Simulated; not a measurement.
# F_i (void) (−1) in a 126-atom cell of Si3N4 (P6_3/m), part 2 of 2

Aim: the structure, spin and electronic states of F_i (void) in Si3N4 (P6_3/m) with charge −1. The model is a cell of 126 host atoms with 1 F put in.

Plane-wave PAW DFT, PBEsol; relaxation and single points of a defect supercell at fixed charge in a uniform background.

So far: Starting point; Relaxing the atoms, PBEsol.

### Step 3. Levels and charges at this geometry

Level of this step: plane-wave PAW DFT, PBEsol; single point of a charged defect supercell on the structure relaxed with PBEsol; PAW set soft_1.

The relaxed structure is kept and the sampling changed to a 2×2×2 shifted mesh. This run also reports how far each state near the gap is spread.

The sampling is now a 2×2×2 shifted mesh.

Contents of qm1.point/input.yaml:

```yaml
crystal:
  checkpoint: "../qm1.relax.run"
  host: checkpoint
total_charge: -1
basis:
  ecutwfc: 420
  xc_grid: 2
hamiltonian:
  xc: pbesol
  pseudopotentials: { kind: paw, paw: { folder: soft_1 }, xc_functional: pbe }
kpoints:
  mp_grid: { grid: [2, 2, 2], shift: [0.5, 0.5, 0.5] }
scf:
  occupations: { method: fermi_dirac, width: 0.01 }
  max_iter: 80
output:
  forces: true
  eigenvalues: true
  charged_corrections:
    epsilon: [4.29, 4.29, 4.37]
    static_epsilon: [8.29, 8.29, 8.25]
    defect_position: [0.0, 1.0, 0.666667]
  eigenstates: { localisation: true }
  populations: true
  band_densities: [{ bands: [v1, v1] }, { bands: [c1, c1] }]
  write_density: true
  write_potential: true
  volumetric_format: npy
checkpoint:
  read: "../qm1.relax.run"
  write: "../qm1.point.run"
  compress: false
  write_wavefunctions: false
  write_every: 100000
```

Command:

```console
$ dft run input.yaml --threads 4 --pin off --max-ram 15073MiB --backend cpu --events-out ev --progress --plain --runs-dir out
```

Numbers of over 12 decimals in the logs are rounded to 6 here.

What it wrote:

```text
[...]
crystal.checkpoint: the structure is that of <dir>, a `relax` run, at its step 8: its result, under pbesol at a charge of -1 e; 127 atoms read, 0 with a starting moment; crystal.structure_sha256 for this input is
[...]
Crystal: 127 atoms, lattice volume = 1318.628 Å³
Basis set: ecut = 420 eV, 25805 PW (Γ), exchange–correlation on 180×180×120 points (8 copies of the dense FFT grid, shifted against one another)
Bands: 419, of which v1, the nominal top of the filled ones, is band 292 counted from 1 (291 counted from 0)
Symmetry: 1 space group operations
[...]
k-points: 4 of 8 (time reversal used)
[...]
Stability of the state it starts from, as read at its close in the unpolarized treatment: not read negative (Ritz values of 1 − χ₀K, real part plus size of imaginary part, from 1.1 to 1.5, by its mixing steps under no symmetry)
[...]
iter 1 solved again at ethr=2.08e-8 eV; its pass at ethr=3.10e-3 eV (dr2=1.22e-4 eV) is discarded
[...]
SCF iter   4: F=-61753.927109 eV  HF=-61753.927109 eV  |F-HF|=1.19e-8  |Δ(HF+E_count)|=   2.90e-8  Δρ=1.56e-6  dr2=3.45e-8  ethr=1.71e-11  ⟨swp⟩=16.5  Hψ=11361  notcnv=0
SCF 1 converged in 4 iterations: F = -61753.927109 eV  dr2 = 3.45e-8
[...]
SCF converged after 4 iterations
Free energy (F): -61753.927109 eV
[...]
Internal energy: -61753.927109 eV  (E = F + TS)
E sigma→0 (E₀):  -61753.927109 eV
Fermi energy:    10.391363 eV
[...]
--- Forces (eV/Å), atoms counted from 1 ---
  atom   1  Si     0.00195948    -0.00308937    -0.00389236
  atom   2  Si    -0.00035531     0.00022549     0.00048942
  [... 40 atoms left out ...]
  atom  43  Si     0.00295142    -0.00457924     0.00650999
  [... 8 atoms left out ...]
  atom  52  Si    -0.00049831     0.00573403     0.00571820
  [... 4 atoms left out ...]
  atom  57  Si    -0.00377968    -0.00179415     0.00433005
  [... 11 atoms left out ...]
  atom  69  N     -0.00060933    -0.00043846    -0.00449959
  [... 6 atoms left out ...]
  atom  76  N     -0.00137471    -0.00327005    -0.00595081
  [... 7 atoms left out ...]
  atom  84  N      0.00100626     0.00104951    -0.00456855
  [... 27 atoms left out ...]
  atom 112  N      0.00331329     0.00176472     0.00008125
  [... 4 atoms left out ...]
  atom 117  N     -0.00168363    -0.00291149     0.00187956
  [... 3 atoms left out ...]
  atom 121  N     -0.00177010     0.00264872     0.00030177
  [... 5 atoms left out ...]
  atom 127  F      0.00057979     0.00222411    -0.00616402
  max |Σ_I F_I| component: 1.54e-5 eV/Å
[...]
F Makov-Payne    = n/a  (the rows are of the electrons' constant alone; dft place-levels tells what screens the charge)
[...]
--- Band table (eV) ---
[...]
[... further k-points left out ...]
--- Löwdin populations: 127 sites ---
  site symbol       q [e]
     0     Si      2.6474
     1     Si      2.6499
  [... 40 atoms left out ...]
    42     Si      2.6374
  [... 8 atoms left out ...]
    51     Si      2.6374
  [... 4 atoms left out ...]
    56     Si      2.6374
  [... 11 atoms left out ...]
    68      N      5.8834
  [... 6 atoms left out ...]
    75      N      5.8834
  [... 7 atoms left out ...]
    83      N      5.8834
  [... 27 atoms left out ...]
   111      N      5.8920
  [... 4 atoms left out ...]
   116      N      5.8921
  [... 3 atoms left out ...]
   120      N      5.8921
  [... 5 atoms left out ...]
   126      F      7.6574
  spilling = 0.014076 (of n_electrons = 584.000000)
--- Band densities, each state counted as filled ---
  window                                       electrons  max residual (eV)  cut levels
  bands: [v1, v1]                               2.000000             3.3e-9           0
  bands: [c1, c1]                               2.000000             1.2e-4           0
```

Run time: 3.8 min. Hardware: 4 threads of Arm Neoverse V1, shared host; peak memory 8.9 GiB; 15 min of CPU time.

Under PBEsol at a 2×2×2 shifted mesh the largest force component on this structure is 0.01 eV/Å.

From eigenstates.tsv, first k-point; energies on the run's zero. The participation number counts the atoms that a state is spread over, of 127; bands count from 0.

```
spin  band  energy (eV)  occupation  participation  largest share on  share
both   286        7.822        2.00           28.3               N63   0.09
both   287        7.825        2.00           28.4               N62   0.09
both   288        7.937        2.00           18.5              F127   0.20
both   289        7.944        2.00           49.7              F127   0.06
both   290        8.076        2.00            3.2              F127   0.53
both   291        8.080        2.00            3.5              F127   0.51
both   292       12.698        0.00           98.4               Si5   0.02
both   293       12.714        0.00          105.1              Si95   0.02
both   294       12.734        0.00           99.7              Si12   0.02
both   295       12.988        0.00           91.3               Si5   0.02
both   296       13.037        0.00           90.6               Si6   0.03
```

Under PBEsol at the first k-point of a 2×2×2 shifted mesh, the highest filled state is spread over 4 of 127 atoms, and the lowest empty one, 4.62 eV above it, is spread over 98 of 127 atoms.

Valence electrons by atom (Löwdin), nearest atoms first, with the excess over far atoms of the same element, which can also hold differences between inequivalent host sites (the log counts sites from 0):

```
atom  distance from the centre (Å)  electrons  excess
F127                          0.72      7.657       -
N121                          2.55      5.892  -0.014
N117                          2.55      5.892  -0.014
N112                          2.55      5.892  -0.014
 N84                          2.67      5.883  -0.023
 N69                          2.67      5.883  -0.023
 N76                          2.67      5.883  -0.023
Si57                          2.70      2.637  -0.012
```

Smooth density of the highest filled band in the ac plane at fractional y = 0.000, through the centre, with atoms of Si and N and F within 0.45 Å of it.

Values in units of 1e-1 Å⁻³, 13 rows by 16 columns, each cell a mean:
```
0.0 0.0 0.0 0.0 0.0 0.0 0.0 0.0 0.0 0.0 0.0 0.0 0.0 0.0 0.0 0.0
0.0 0.0 0.0 0.0 0.0 0.0 0.0 0.0 0.0 0.0 0.0 0.0 0.0 0.0 0.0 0.0
0.0 0.0 0.0 0.0 0.0 0.1 0.0 0.0 0.0 0.0 0.0 0.0 0.0 0.0 0.0 0.0
0.0 0.0 0.0 0.0 0.0 0.1 0.0 0.0 0.0 0.0 0.0 0.0 0.0 0.0 0.0 0.0
1.3 0.1 0.0 0.0 0.0 0.0 0.0 0.0 0.0 0.0 0.0 0.0 0.0 0.0 0.1 1.2
6.4 0.3 0.0 0.0 0.0 0.0 0.0 0.0 0.0 0.0 0.0 0.0 0.0 0.0 0.1 4.5
0.2 0.0 0.0 0.0 0.0 0.1 0.0 0.0 0.0 0.0 0.0 0.0 0.0 0.0 0.0 0.2
0.0 0.0 0.0 0.0 0.0 0.1 0.0 0.0 0.0 0.0 0.0 0.0 0.0 0.0 0.0 0.0
0.0 0.0 0.0 0.0 0.0 0.0 0.0 0.0 0.0 0.0 0.0 0.0 0.0 0.0 0.0 0.0
0.0 0.0 0.0 0.0 0.0 0.0 0.0 0.0 0.0 0.0 0.0 0.0 0.0 0.0 0.0 0.0
0.0 0.0 0.0 0.0 0.0 0.0 0.0 0.0 0.0 0.0 0.0 0.0 0.0 0.0 0.0 0.0
0.0 0.0 0.0 0.0 0.0 0.1 0.0 0.0 0.0 0.0 0.0 0.0 0.0 0.0 0.0 0.0
0.0 0.0 0.0 0.0 0.0 0.1 0.0 0.0 0.0 0.0 0.0 0.0 0.0 0.0 0.0 0.0
```
Columns run along a (13.2 Å), rows up along c (8.7 Å). Atoms in or near the plane, at fractional coordinates: Si at (0.21, 0.08), Si at (0.79, 0.25), N at (0.67, 0.25), N at (0.33, 0.08), Si at (0.21, 0.42), Si at (0.79, 0.58), N at (0.67, 0.58), N at (0.33, 0.42), Si at (0.21, 0.75), Si at (0.79, 0.92), N at (0.67, 0.92), N at (0.33, 0.75), F at (0.00, 0.58).

Smooth density of the lowest empty band in the ac plane at fractional y = 0.000, through the centre, with atoms of Si and N and F within 0.45 Å of it.

Ten steps, logarithmic in the rise over the least value, from '0' (0.01 × 1e-3 Å⁻³) to '9' (5.09 × 1e-3 Å⁻³), each cell a mean:
```
3334456777631345665444567656788886533
2333223566530246665322589753467887533
2233345677531245665433578755677886532
2234567777543345555455555557888875432
1235688776555654444566542357777554321
0135788653467863224566541256765212211
0135788765466764334566541256776543210
2224678777544445554555544456888764212
7632456776531245665444467656788875237
9841113566530246665311489764566875259
8741235666530245665333478755677875258
4323567777542345555455555556888875224
0124688776555654444566542256787653210
0135788653467863234566541256775322210
1235788765466763334566541256776433321
1234678877544545555555544457887765322
2233456777531245665444567656788876432
2333213566530246665322589753467887532
3333345677531246665433578755677886533
3344577887643445555455555557888876433
3345788776555654444566542357887654433
3346787654467863234566541256775323333
3345788765466754334566541257776443333
3345678887544555555555544457888765433
```
Columns run along a (13.2 Å), rows up along c (8.7 Å). Atoms in or near the plane, at fractional coordinates: Si at (0.21, 0.08), Si at (0.79, 0.25), N at (0.67, 0.25), N at (0.33, 0.08), Si at (0.21, 0.42), Si at (0.79, 0.58), N at (0.67, 0.58), N at (0.33, 0.42), Si at (0.21, 0.75), Si at (0.79, 0.92), N at (0.67, 0.92), N at (0.33, 0.75), F at (0.00, 0.58).

Valence density in the ac plane at fractional y = 0.000, through the centre, with atoms of Si and N and F within 0.45 Å of it. It is the smooth field of the valence electrons, not physical close to the nuclei.

Ten steps, logarithmic in the rise over the least value, from '0' (0 e/Å³) to '9' (12 e/Å³), each cell a mean:
```
0000122221222211011111356654222221000
0000122221111110011112467764312221000
0000122221112211011112357754322221000
0000122222234421111111245543222221000
0000122223456642111101122221222221000
0000122123577753111100011111122221000
1100122223467652111100111211122221001
4311122222345432111111234432222221123
8631122221222211011111356654322221247
9841122221111110011112367764311221269
9741122221112111011111357764322221258
5421122222234321111111245543222221135
2110122223456642111101122221122221012
0000122123567753111100011111122221000
0000122223467652111100112211122221000
0000122222345532111111234432222221000
0000122221222221011111356653222221000
0000122221111110011112467764312221000
0000122221112111011112357754322221000
0000122222234321111111245543222221000
0000122223466642111101122221222221000
0000122123577753111100011111122221000
0000122223567652111100112211122221000
0000122222345432111111234432222221000
```
Columns run along a (13.2 Å), rows up along c (8.7 Å). Atoms in or near the plane, at fractional coordinates: Si at (0.21, 0.08), Si at (0.79, 0.25), N at (0.67, 0.25), N at (0.33, 0.08), Si at (0.21, 0.42), Si at (0.79, 0.58), N at (0.67, 0.58), N at (0.33, 0.42), Si at (0.21, 0.75), Si at (0.79, 0.92), N at (0.67, 0.92), N at (0.33, 0.75), F at (0.00, 0.58).

From the caveats of place-levels on the PBEsol run of this state at a 2×2×2 shifted mesh, each cut to its opening words:

- charge −1: it parts from the run at its places by a charge that spreads by about 4.4 Å along one vector (2 Å or more is wide), by its potential at epsilon [4.29, 4.29, [...]

### Step 4. What came out

```json
{
 "charge": "−1",
 "total moment": "none, the run has no spin polarisation",
 "energy gained in the first finished relaxation of this state as set up": "5.58 eV, from the start as set up",
 "largest displacement from the places given at the start": "0.72 Å",
 "neighbours of F127": "N 2.57, N 2.57, N 2.57, Si 2.60, Si 2.61, Si 2.61 Å",
 "highest filled state at the first k-point": "spread over 4 of 127 atoms",
 "lowest empty state at the first k-point": "4.62 eV above it, spread over 98 of 127 atoms"
}
```

At charge −1 the cell relaxes by 5.58 eV from its start (a figure that depends in part on that start) in its first finished relaxation; after the last one (PBEsol) atoms stand up to 0.72 Å from the places given at the start; at the first k-point the highest filled state is spread over 4 of 127 atoms and the lowest empty one lies 4.62 eV above it. place-levels (PBEsol) holds charge −1 at 0 μB, and puts (0/−1) at 0.33 eV above the valence top, with a gap of 4.19 eV. The energy fell by 5.582 eV from the randomly displaced start; against the sites as typed, F127 ends farthest off, by 0.72 Å, once the mean shift is taken out. F127 ends 0.72 Å from where it was put, so the defect's name tells the start alone. Against a neutral run at the same places, place-levels reads the difference in charge as wide (4.35 Å where it is widest against the cell, wide from 1.98 Å); the carrier so read can be that of either run. Keep in mind: the images are only 8.7 Å apart; PBEsol makes the gap too small and tends to spread out bound carriers.

[Logs are printed without paths, hosts, clocks, repeated set-up lines and the standing remarks that a program may print on its own settings, such as how far it seeks lower states.]

[Hosts, paths, dates, database ids (printed as entryN), source tags and the programs' standing remarks are cut or masked in the printed files.]

[A defect's name tells the site on which it was built; relaxed atoms can leave that site.]

[For some hosts the program warned that the k-mesh of the response run may be too coarse for force constants and the static dielectric constant; such warnings are not shown here.]
